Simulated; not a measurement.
## Bi_Ga (+1) in a 54-atom cell of GaN (F-43m)

One charge state (+1) of a substitutional impurity in GaN (F-43m), run in a cell of 54 host atoms with 1 Ga taken out and 1 Bi put in.

Program: an electronic-structure code. Level of theory: plane-wave PAW DFT, r2SCAN; relaxation and single points of a defect supercell at fixed charge in a uniform background. Results are calculated unless marked as measured.

**1. The structure**

The cell holds 54 atoms: 26 Ga, 27 N and 1 Bi. Cell: a = 9.542 Å, b = 9.542 Å, c = 9.542 Å, α = 60.0°, β = 60.0°, γ = 60.0°. It derives from GaN (space group F-43m). Nearest the centre at fractional (0.333, 0.667, 0.667): Bi35 at 0.00 Å, N30 at 1.95 Å, N18 at 1.95 Å, N34 at 1.95 Å, N36 at 1.95 Å, Ga33 at 3.18 Å, Ga17 at 3.18 Å, Ga29 at 3.18 Å. The cell carries charge +1.

Structure file:

```xyz
54
Lattice="0.0000 6.7473 6.7473 6.7473 0.0000 6.7473 6.7473 6.7473 0.0000" Properties=species:S:1:pos:R:3 pbc="T T T"
Ga    0.0000    0.0000    0.0000
N     1.1245    1.1245    1.1245
Ga    2.2491    2.2491    0.0000
N     3.3736    3.3736    1.1245
Ga    4.4982    4.4982    0.0000
N     5.6227    5.6227    1.1245
Ga    2.2491    0.0000    2.2491
N     3.3736    1.1245    3.3736
Ga    4.4982    2.2491    2.2491
N     5.6227    3.3736    3.3736
Ga    6.7473    4.4982    2.2491
N     7.8718    5.6227    3.3736
Ga    4.4982    0.0000    4.4982
N     5.6227    1.1245    5.6227
Ga    6.7473    2.2491    4.4982
N     7.8718    3.3736    5.6227
Ga    8.9964    4.4982    4.4982
N    10.1209    5.6227    5.6227
Ga    0.0000    2.2491    2.2491
N     1.1245    3.3736    3.3736
Ga    2.2491    4.4982    2.2491
N     3.3736    5.6227    3.3736
Ga    4.4982    6.7473    2.2491
N     5.6227    7.8718    3.3736
Ga    2.2491    2.2491    4.4982
N     3.3736    3.3736    5.6227
Ga    4.4982    4.4982    4.4982
N     5.6227    5.6227    5.6227
Ga    6.7473    6.7473    4.4982
N     7.8718    7.8718    5.6227
Ga    4.4982    2.2491    6.7473
N     5.6227    3.3736    7.8718
Ga    6.7473    4.4982    6.7473
N     7.8718    5.6227    7.8718
Bi    8.9964    6.7473    6.7473
N    10.1209    7.8718    7.8718
Ga    0.0000    4.4982    4.4982
N     1.1245    5.6227    5.6227
Ga    2.2491    6.7473    4.4982
N     3.3736    7.8718    5.6227
Ga    4.4982    8.9964    4.4982
N     5.6227   10.1209    5.6227
Ga    2.2491    4.4982    6.7473
N     3.3736    5.6227    7.8718
Ga    4.4982    6.7473    6.7473
N     5.6227    7.8718    7.8718
Ga    6.7473    8.9964    6.7473
N     7.8718   10.1209    7.8718
Ga    4.4982    4.4982    8.9964
N     5.6227    5.6227   10.1209
Ga    6.7473    6.7473    8.9964
N     7.8718    7.8718   10.1209
Ga    8.9964    8.9964    8.9964
N    10.1209   10.1209   10.1209
```

Screening for the image-charge correction: ε∞ = 6.00, ε0 = 10.56, computed on the host (DFPT, PBEsol, on the r2SCAN cell), and a cell off the functional's own equilibrium shifts the ionic part.

The cell's shortest repeat is 9.5 Å.

The run is spin-polarised, with the moment locked to 1 μB.

**2. Geometry, r2SCAN**

Random displacements of about 0.05 Å break the site symmetry at the start, so that the relaxation can reach a distorted minimum if there is one. Forces are taken on a 2×2×2 shifted mesh. The cell holds 1 electron fewer than the neutral one, with a uniform background that keeps it neutral on the whole. The electron count is odd, so at least one spin is unpaired; this run locks the moment at 1 μB.

qp1_M1.relax/input.yaml

```yaml
crystal:
  lattice:
    - [0.0, 6.74729083, 6.74729083]
    - [6.74729083, 0.0, 6.74729083]
    - [6.74729083, 6.74729083, 0.0]
  atoms:
    - { symbol: Ga, position: [0.0, 0.0, 0.0] }
    - { symbol: "N", position: [0.08333333, 0.08333333, 0.08333333] }
    - { symbol: Ga, position: [0.0, 0.0, 0.33333333] }
    - { symbol: "N", position: [0.08333333, 0.08333333, 0.41666667] }
    - { symbol: Ga, position: [0.0, 0.0, 0.66666667] }
    - { symbol: "N", position: [0.08333333, 0.08333333, 0.75] }
    - { symbol: Ga, position: [0.0, 0.33333333, 0.0] }
    - { symbol: "N", position: [0.08333333, 0.41666667, 0.08333333] }
    - { symbol: Ga, position: [0.0, 0.33333333, 0.33333333] }
    - { symbol: "N", position: [0.08333333, 0.41666667, 0.41666667] }
    - { symbol: Ga, position: [0.0, 0.33333333, 0.66666667] }
    - { symbol: "N", position: [0.08333333, 0.41666667, 0.75] }
    - { symbol: Ga, position: [0.0, 0.66666667, 0.0] }
    - { symbol: "N", position: [0.08333333, 0.75, 0.08333333] }
    - { symbol: Ga, position: [0.0, 0.66666667, 0.33333333] }
    - { symbol: "N", position: [0.08333333, 0.75, 0.41666667] }
    - { symbol: Ga, position: [0.0, 0.66666667, 0.66666667] }
    - { symbol: "N", position: [0.08333333, 0.75, 0.75] }
    - { symbol: Ga, position: [0.33333333, 0.0, 0.0] }
    - { symbol: "N", position: [0.41666667, 0.08333333, 0.08333333] }
    - { symbol: Ga, position: [0.33333333, 0.0, 0.33333333] }
    - { symbol: "N", position: [0.41666667, 0.08333333, 0.41666667] }
    - { symbol: Ga, position: [0.33333333, 0.0, 0.66666667] }
    - { symbol: "N", position: [0.41666667, 0.08333333, 0.75] }
    - { symbol: Ga, position: [0.33333333, 0.33333333, 0.0] }
    - { symbol: "N", position: [0.41666667, 0.41666667, 0.08333333] }
    - { symbol: Ga, position: [0.33333333, 0.33333333, 0.33333333] }
    - { symbol: "N", position: [0.41666667, 0.41666667, 0.41666667] }
    - { symbol: Ga, position: [0.33333333, 0.33333333, 0.66666667] }
    - { symbol: "N", position: [0.41666667, 0.41666667, 0.75] }
    - { symbol: Ga, position: [0.33333333, 0.66666667, 0.0] }
    - { symbol: "N", position: [0.41666667, 0.75, 0.08333333] }
    - { symbol: Ga, position: [0.33333333, 0.66666667, 0.33333333] }
    - { symbol: "N", position: [0.41666667, 0.75, 0.41666667] }
    - { symbol: Bi, position: [0.33333333, 0.66666667, 0.66666667] }
    - { symbol: "N", position: [0.41666667, 0.75, 0.75] }
    - { symbol: Ga, position: [0.66666667, 0.0, 0.0] }
    - { symbol: "N", position: [0.75, 0.08333333, 0.08333333] }
    - { symbol: Ga, position: [0.66666667, 0.0, 0.33333333] }
    - { symbol: "N", position: [0.75, 0.08333333, 0.41666667] }
    - { symbol: Ga, position: [0.66666667, 0.0, 0.66666667] }
    - { symbol: "N", position: [0.75, 0.08333333, 0.75] }
    - { symbol: Ga, position: [0.66666667, 0.33333333, 0.0] }
    - { symbol: "N", position: [0.75, 0.41666667, 0.08333333] }
    - { symbol: Ga, position: [0.66666667, 0.33333333, 0.33333333] }
    - { symbol: "N", position: [0.75, 0.41666667, 0.41666667] }
    - { symbol: Ga, position: [0.66666667, 0.33333333, 0.66666667] }
    - { symbol: "N", position: [0.75, 0.41666667, 0.75] }
    - { symbol: Ga, position: [0.66666667, 0.66666667, 0.0] }
    - { symbol: "N", position: [0.75, 0.75, 0.08333333] }
    - { symbol: Ga, position: [0.66666667, 0.66666667, 0.33333333] }
    - { symbol: "N", position: [0.75, 0.75, 0.41666667] }
    - { symbol: Ga, position: [0.66666667, 0.66666667, 0.66666667] }
    - { symbol: "N", position: [0.75, 0.75, 0.75] }
  host:
    repeats: [3, 3, 3]
    atoms:
      - { symbol: Ga, position: [0.0, 0.0, 0.0] }
      - { symbol: "N", position: [0.25, 0.25, 0.25] }
total_charge: 1
basis:
  ecutwfc: 500
  xc_grid: 2
hamiltonian:
  xc: r2scan
  pseudopotentials: { kind: paw, paw: { folder: soft_1 } }
kpoints:
  mp_grid: { grid: [2, 2, 2], shift: [0.5, 0.5, 0.5] }
magnetization:
  spin_polarized: true
  initial_magnetization: 1
  spin_locking: { lock_magnetization: hard }
scf:
  occupations: { method: fixed }
  max_iter: 80
output:
  forces: true
  charged_corrections:
    epsilon: 6.0
    static_epsilon: 10.56
    defect_position: [0.333333, 0.666667, 0.666667]
relax:
  f_tol: 0.02
  max_steps: 80
  random_displacement: { amplitude: 0.05, seed: 9687 }
checkpoint:
  write: "../qp1_M1.relax.run"
  compress: false
  write_wavefunctions: true
  write_every: 100000
```

Started as:

```sh
dft run input.yaml --threads 4 --pin off --max-ram 7536MiB --backend cpu --events-out ev --progress --plain --runs-dir out
```

Numbers of over 12 decimals in the logs are rounded to 6 here.

The log of the run:

```text
[... repeated set-up lines and file paths are left out, and long positions are rounded to six places ...]
Warning: This run holds its total moment fixed (magnetization.spin_locking.lock_magnetization: hard) and mixes its density by anderson or broyden (scf.mixing.algorithm, typed or taken by auto). [...]
Engine: dft, aarch64-unknown-linux-gnu
Pseudopotentials: kind: paw
Pseudopotential: Ga, paw, valence charge 13, recommended cutoff 500 eV (meta_gga), soft_1/Ga.paw
Pseudopotential: N, paw, valence charge 5, recommended cutoff 500 eV (meta_gga), soft_1/N.paw
Pseudopotential: Bi, paw, valence charge 15, recommended cutoff 500 eV (meta_gga), soft_1/Bi.paw
Functional definition: r2SCAN
  parameter k0 = 0.174
  parameter k1 = 0.065
  parameter a1 = 4.9479
  exchange = r2scan_x(k0 = k0, k1 = k1, a1 = a1)
  correlation = r2scan_c
Crystal: 54 atoms, lattice volume = 614.353 Å³
Basis set: ecut = 500 eV, 15593 PW (Γ), exchange–correlation on 144×144×144 points (8 copies of the dense FFT grid, shifted against one another)
Bands: 298, of which v1, the nominal top of the filled ones, is band 244 counted from 1 (243 counted from 0)
Symmetry: 1 space group operations
k-points: 4 of 8 (time reversal used)
Non-local potential: Ga, projectors of the file, l = 0: 2, l = 1: 2, l = 2: 3, l = 3: 1
Non-local potential: N, projectors of the file, l = 0: 2, l = 1: 2, l = 2: 1
Non-local potential: Bi, projectors of the file, l = 0: 2, l = 1: 2, l = 2: 2, l = 3: 1
PAW form: soft (Blöchl's): semilocal exchange-correlation on the pseudo side does not see the compensation charge
PAW frozen core: Ga, regenerated for the run's functional (the file was generated under x = pbe(κ = 0.804, μ = 0.219515), c = pbe(β = 0.066725))
PAW frozen core: N, regenerated for the run's functional (the file was generated under x = pbe(κ = 0.804, μ = 0.219515), c = pbe(β = 0.066725))
PAW frozen core: Bi, regenerated for the run's functional (the file was generated under x = pbe(κ = 0.804, μ = 0.219515), c = pbe(β = 0.066725))
PAW one-centre angular grid: Ga, 590 points (default); XC on 160 Gauss nodes
PAW one-centre angular grid: N, 302 points (default); XC on 160 Gauss nodes
PAW one-centre angular grid: Bi, 590 points (default); XC on 160 Gauss nodes
Initial density: superposition of atomic densities (chi_scale 0.1, normalization cell, long waves kept (reshape's long-wave potential 0.05 eV rms))
Starting moments: Σ|m| = 1 μB on 54 of 54 sites
Initial wavefunctions: pseudopotential atomic-orbital guess
Functional: x = r2scan, c = r2scan; τ floored in thin density (d = 2e-4 eV/Å³)
SCF iter   1: F=—  HF=-121403.939793 eV  |F-HF|=—  |Δ(HF+E_count)|=         —  Δρ=6.23e-2 (↑6.00e-2 ↓6.23e-2)  dr2=7.53e1  dr2_τ=2.00e0  dr2_m=4.13e-2  M=1.000 μB ∫|m|=1.023 μB  β_m=1.20  ethr=3.10e-3  ⟨swp⟩=5.0  Hψ=6808  notcnv=0  defer=400
preconditioner: auto → Resta (q_TF=auto, 2.625 Å⁻¹)  ε∞=4.3  [insulator: Δε(μ)=0.681 eV  Ē_g=18.190 eV  n_scr=168 (ndim 8)  ℏωp=33.1 eV  f_vac=0.000  ε∞_Penn≈4.3]
spin=Collinear: Resta preconditioning applied to the charge; magnetization (m = ρ↑ − ρ↓) channel mixes plain (no charge-response kernel on spin).
SCF iter   2: F=—  HF=-121390.579740 eV  |F-HF|=—  |Δ(HF+E_count)|=    1.34e1  Δρ=3.89e-2 (↑3.89e-2 ↓3.81e-2)  dr2=2.67e1  dr2_τ=1.06e-1  dr2_m=7.92e-3  M=1.000 μB ∫|m|=1.083 μB  β_m=1.20  ethr=3.10e-3  ⟨swp⟩=2.1  Hψ=4519  notcnv=0  defer=404  κ⁻¹=1.0e0(r=1)
SCF iter   3: F=—  HF=-121387.684772 eV  |F-HF|=—  |Δ(HF+E_count)|=    2.89e0  Δρ=1.73e-2 (↑1.68e-2 ↓1.73e-2)  dr2=4.06e0  dr2_τ=2.36e-2  dr2_m=1.52e-3  M=1.000 μB ∫|m|=1.168 μB  β_m=1.20  ethr=3.10e-3  ⟨swp⟩=3.1  Hψ=4263  notcnv=0  defer=415  κ⁻¹=7.2e-2(r=2)
SCF iter   4: F=—  HF=-121387.485707 eV  |F-HF|=—  |Δ(HF+E_count)|=   1.99e-1  Δρ=9.49e-3 (↑9.49e-3 ↓9.23e-3)  dr2=1.25e0  dr2_τ=1.18e-2  dr2_m=4.29e-4  M=1.000 μB ∫|m|=1.130 μB  β_m=1.20  ethr=8.35e-4  ⟨swp⟩=2.0  Hψ=2636  notcnv=0  defer=419  κ⁻¹=9.8e-3(r=3)
SCF iter   5: F=—  HF=-121387.395438 eV  |F-HF|=—  |Δ(HF+E_count)|=   9.03e-2  Δρ=2.57e-3 (↑2.57e-3 ↓2.26e-3)  dr2=6.93e-2  dr2_τ=5.94e-4  dr2_m=6.05e-4  M=1.000 μB ∫|m|=1.090 μB  β_m=1.20  ethr=2.56e-4  ⟨swp⟩=3.0  Hψ=3952  notcnv=0  defer=419  κ⁻¹=3.4e-4(r=4)
SCF iter   6: F=—  HF=-121387.432227 eV  |F-HF|=—  |Δ(HF+E_count)|=   3.68e-2  Δρ=1.91e-3 (↑1.63e-3 ↓1.91e-3)  dr2=3.37e-2  dr2_τ=1.82e-4  dr2_m=1.67e-4  M=1.000 μB ∫|m|=1.112 μB  β_m=1.20  ethr=1.42e-5  ⟨swp⟩=2.5  Hψ=3289  notcnv=0  defer=420  κ⁻¹=2.1e-4(r=5)
SCF iter   7: F=—  HF=-121387.453917 eV  |F-HF|=—  |Δ(HF+E_count)|=   2.17e-2  Δρ=7.07e-4 (↑7.07e-4 ↓5.40e-4)  dr2=5.41e-3  dr2_τ=4.15e-5  dr2_m=1.28e-4  M=1.000 μB ∫|m|=1.118 μB  β_m=1.20  ethr=6.93e-6  ⟨swp⟩=3.1  Hψ=3934  notcnv=0  defer=420  κ⁻¹=8.9e-5(r=6)
SCF iter   8: F=—  HF=-121387.454535 eV  |F-HF|=—  |Δ(HF+E_count)|=   6.18e-4  Δρ=1.60e-4 (↑1.60e-4 ↓1.60e-4)  dr2=2.99e-4  dr2_τ=4.69e-6  dr2_m=5.04e-6  M=1.000 μB ∫|m|=1.107 μB  β_m=1.20  ethr=1.11e-6  ⟨swp⟩=2.0  Hψ=4308  notcnv=0  defer=420  κ⁻¹=9.1e-6(r=7)
SCF iter   9: F=—  HF=-121387.454983 eV  |F-HF|=—  |Δ(HF+E_count)|=   4.48e-4  Δρ=9.97e-5 (↑9.62e-5 ↓9.97e-5)  dr2=1.01e-4  dr2_τ=1.20e-6  dr2_m=5.88e-7  M=1.000 μB ∫|m|=1.109 μB  β_m=1.20  ethr=6.14e-8  ⟨swp⟩=2.0  Hψ=3762  notcnv=0  defer=420  κ⁻¹=1.6e-6(r=8)
[...]
relax step   5: F+E_penalty+E_count = -121391.38312009 eV  Δ(F+E_penalty+E_count) = -3.306e-7 eV  max|allowed force component| = 7.541e-3 eV/Å  Δτ_max = 0.0000 Å  (4 SCF iters, accepted)
NSCF: frozen V_eff on 4 k-points
the band table was solved once a step of the walk had ended and its energy, with any forces and stress, was formed, with the checks that follow a solve (9368 applications of the Hamiltonian). They found nothing against the state; [...]
iter 1 solved again at ethr=6.41e-12 eV; its pass at ethr=3.10e-3 eV (dr2=3.12e-8 eV) is discarded
SCF iter   1: F=—  HF=-121391.383120 eV  |F-HF|=—  |Δ(HF+E_count)|=         —  Δρ=1.44e-6 (↑1.44e-6 ↓1.33e-6)  dr2=3.12e-8  dr2_τ=1.39e-10  dr2_m=2.04e-10  M=1.000 μB ∫|m|=1.231 μB  β_m=1.20  ethr=6.41e-12  ⟨swp⟩=1.0  Hψ=6624  notcnv=0
SCF iter   2: F=-121391.383120 eV  HF=-121391.383120 eV  |F-HF|=2.18e-9  |Δ(HF+E_count)|=   2.36e-9  Δρ=1.05e-6 (↑1.03e-6 ↓1.05e-6)  dr2=1.91e-8  dr2_τ=6.78e-11  dr2_m=1.02e-11  M=1.000 μB ∫|m|=1.231 μB  ethr=6.41e-12  ⟨swp⟩=2.0  Hψ=4364  notcnv=0
SCF 6 converged in 2 iterations: F = -121391.383120 eV  dr2 = 1.91e-8
NSCF: frozen V_eff on 4 k-points
the band table was solved once a step of the walk had ended and its energy, with any forces and stress, was formed, with the checks that follow a solve (7076 applications of the Hamiltonian). They found nothing against the state; [...]
SCF converged after 2 iterations
Stability not checked: this state was not tested for a lower state beside it, because the mixer in use, unlike msr1, does not test its closes by its own steps (another_mixer; see scf.mixing.algorithm and scf.lower_state_search)
Magnetization: 1.0000 μB (244.0000 up, 243.0000 down)
Absolute magnetization: 1.2243 μB (∫|ρ↑−ρ↓|, with the PAW one-centre terms)
Spin contamination: 0.0092 ħ² per cell (⟨S²⟩ above its minimum at these occupations)
Per-site moments (μB) at R_I (Å): [(-3.774001002018069e-6, 0.802305), (-0.000114038, 0.801938), (-2.0917190039386127e-6, 0.802327), [... 51 left out ...]
Free energy (F): -121391.383120 eV
Harris-Foulkes:  -121391.383120 eV  (|F-HF|=2.18e-9)
Internal energy: -121391.383120 eV  (E = F + TS)
E sigma→0 (E₀):  -121391.383120 eV
Fermi energy:    11.192188 (↑ 11.192188, ↓ 9.741441) eV
--- Per-component energies (eV) ---
  E_band       = -318.801181
  E_kinetic    = 6638.720354
  E_local      = -37756.172868  (includes V_loc(G=0)·N_el)
  E_nonlocal   = -932.147051
  E_hartree    = 23729.565633
  E_xc         = -3207.896392
  E_vxc        = -3859.385195  (∫ρ·V_xc dr)
  E_paw        = -66496.015674  (= ΣΔE_a)
  E_vpaw       = -12080.865417  (= ΣTr[D̂ρ^β])
  E_aug_tail   = 0.000609  (compensation charges beyond the density's cutoff)
  E_vtau       = 211.917119  (kinetic-family band-sum trace: ∫τ·v_τ [+ j·A + Jᵃ·Aᵃ] dr)
  E_ewald      = -43350.535145
  E_core_change = -16.902587  (= ΣΔE_core)
  E_smearing   = -0.000000  (= −TS)
  E_closure    = 0.000000  (closes the sum)
  E_deformation_potential = 18.432929  (in the stress; not in F)
  Σ components = -121391.383120   (vs F -121391.383120, Δ=0.00e0)
--- Forces (eV/Å), atoms counted from 1 ---
  atom   1  Ga     0.00195310    -0.00251544    -0.00157408
  atom   2  N      0.00090023     0.00006147     0.00196641
  [... 14 atoms left out ...]
  atom  17  Ga    -0.00331142     0.00074359    -0.00032238
  atom  18  N     -0.00128405    -0.00016477     0.00025625
  [... 6 atoms left out ...]
  atom  25  Ga     0.00237850     0.00240038    -0.00310335
  [... 3 atoms left out ...]
  atom  29  Ga     0.00015577    -0.00428880     0.00192470
  atom  30  N     -0.00162341    -0.00032710    -0.00257466
  [... 2 atoms left out ...]
  atom  33  Ga     0.00032467     0.00071490    -0.00307275
  atom  34  N     -0.00044288    -0.00182981    -0.00162820
  atom  35  Bi    -0.00267166    -0.00434323    -0.00515646
  atom  36  N      0.00754233     0.00598594     0.00607749
  [... 10 atoms left out ...]
  atom  47  Ga    -0.00116750     0.00101180     0.00145898
  [... 7 atoms left out ...]
  max |Σ_I F_I| component: 6.90e-4 eV/Å
--- Charged-cell corrections in eV (Makov–Payne, q = +1.000 e, ε = 10.560) ---
  F (periodic)     = -121391.383120  (uncorrected; the corrections below are reported, never added to it)
  E_corr1          = +0.231646  (monopole, q²α_M/2εL)
  F Makov-Payne    = -121391.151474  (F + E_corr1; no measured alignment; for a localised charge, not one spread in a band: unchecked)
  no potential alignment in this run, which stands beside a crystal: run the host's input off dft write-host-input, and read the two finished runs by dft place-levels (neither reads a slab, a wire or a sheet, whose cell leaves a vacuum)
--- Band table (eV; the first three rows and the last of 8) ---
  k-point 0 ↑: bands = ["-13.3138", "-13.3136", "-13.3133", "-13.1561", [... 290 left out ...] "19.2005", "19.4596", "19.9509", "19.9515"]
  k-point 1 ↑: bands = ["-13.3138", "-13.3136", "-13.3133", "-13.1561", [... 290 left out ...] "18.9404", "19.2378", "19.5478", "19.6831"]
  [... further k-points left out ...]
--- Relaxed structure (5 steps of the walk, 5 accepted, 0 SCFs on fresh bases) ---
  F+E_penalty+E_count = -121391.38312009 eV   max|allowed force component| = 7.541e-3 eV/Å
  atoms:
    - { symbol: Ga, position: [-0.000322, 0.000340, 0.000782] }
    - { symbol: N, position: [0.083620, 0.083191, 0.083630] }
    [... 14 atoms left out ...]
    - { symbol: Ga, position: [-0.005477, 0.665610, 0.666030] }
    - { symbol: N, position: [0.054701, 0.759460, 0.759895] }
    [... 6 atoms left out ...]
    - { symbol: Ga, position: [0.332416, 0.327737, 0.007853] }
    [... 3 atoms left out ...]
    - { symbol: Ga, position: [0.332347, 0.327802, 0.666040] }
    - { symbol: N, position: [0.426223, 0.388024, 0.759859] }
    [... 2 atoms left out ...]
    - { symbol: Ga, position: [0.332352, 0.665604, 0.328227] }
    - { symbol: N, position: [0.426238, 0.759440, 0.388421] }
    - { symbol: Bi, position: [0.333492, 0.666779, 0.667176] }
    - { symbol: N, position: [0.426505, 0.759716, 0.760141] }
    [... 10 atoms left out ...]
    - { symbol: Ga, position: [0.674221, 0.327727, 0.666057] }
    [... 7 atoms left out ...]
```

The job ended after 10 min (4 threads of Arm Neoverse V2, shared host; peak memory 6.1 GiB; 38 min of CPU time).

Step by step:

```csv
step,energy less that of the first step (eV),largest force component (eV/Å)
1,0.0000,4.5809
2,-3.4704,1.1358
3,-3.9167,0.1731
4,-3.9277,0.0075
5,-3.9277,0.0075
```

The atoms that moved most (Å, from the sites as typed, ahead of the random displacement, the mean shift of all atoms taken out):

```csv
atom,dx,dy,dz,length
N36,0.132,0.132,0.132,0.228
N18,0.128,-0.129,-0.129,0.224
N34,-0.129,-0.129,0.128,0.223
N30,-0.129,0.128,-0.129,0.223
Ga53,-0.013,0.045,0.045,0.065
Ga23,0.045,-0.013,0.045,0.065
Ga31,0.045,0.045,-0.013,0.065
Ga17,-0.014,-0.044,-0.044,0.064
```

The largest force component ends at 0.0075 eV/Å, within the tolerance of 0.02 eV/Å. The energy fell by 3.93 eV, counted from the randomly displaced start.

Neighbours of Bi35 at the end:

```csv
atom,distance (Å)
N34,2.172
N30,2.172
N18,2.172
N36,2.173
Ga23,3.242
Ga31,3.242
Ga53,3.242
Ga21,3.243
Ga13,3.243
Ga5,3.243
Ga25,3.243
Ga51,3.243
Ga47,3.243
Ga33,3.245
Ga29,3.245
Ga17,3.246
```

[end of part 1 of 2]

[Logs are printed without paths, hosts, clocks, repeated set-up lines and the standing remarks that a program may print on its own settings, such as how far it seeks lower states.]

[Hosts, paths, dates, database ids (printed as entryN), source tags and the programs' standing remarks are cut or masked in the printed files.]

[A defect's name tells the site on which it was built; relaxed atoms can leave that site.]

[For some hosts the program warned that the k-mesh of the response run may be too coarse for force constants and the static dielectric constant; such warnings are not shown here.]
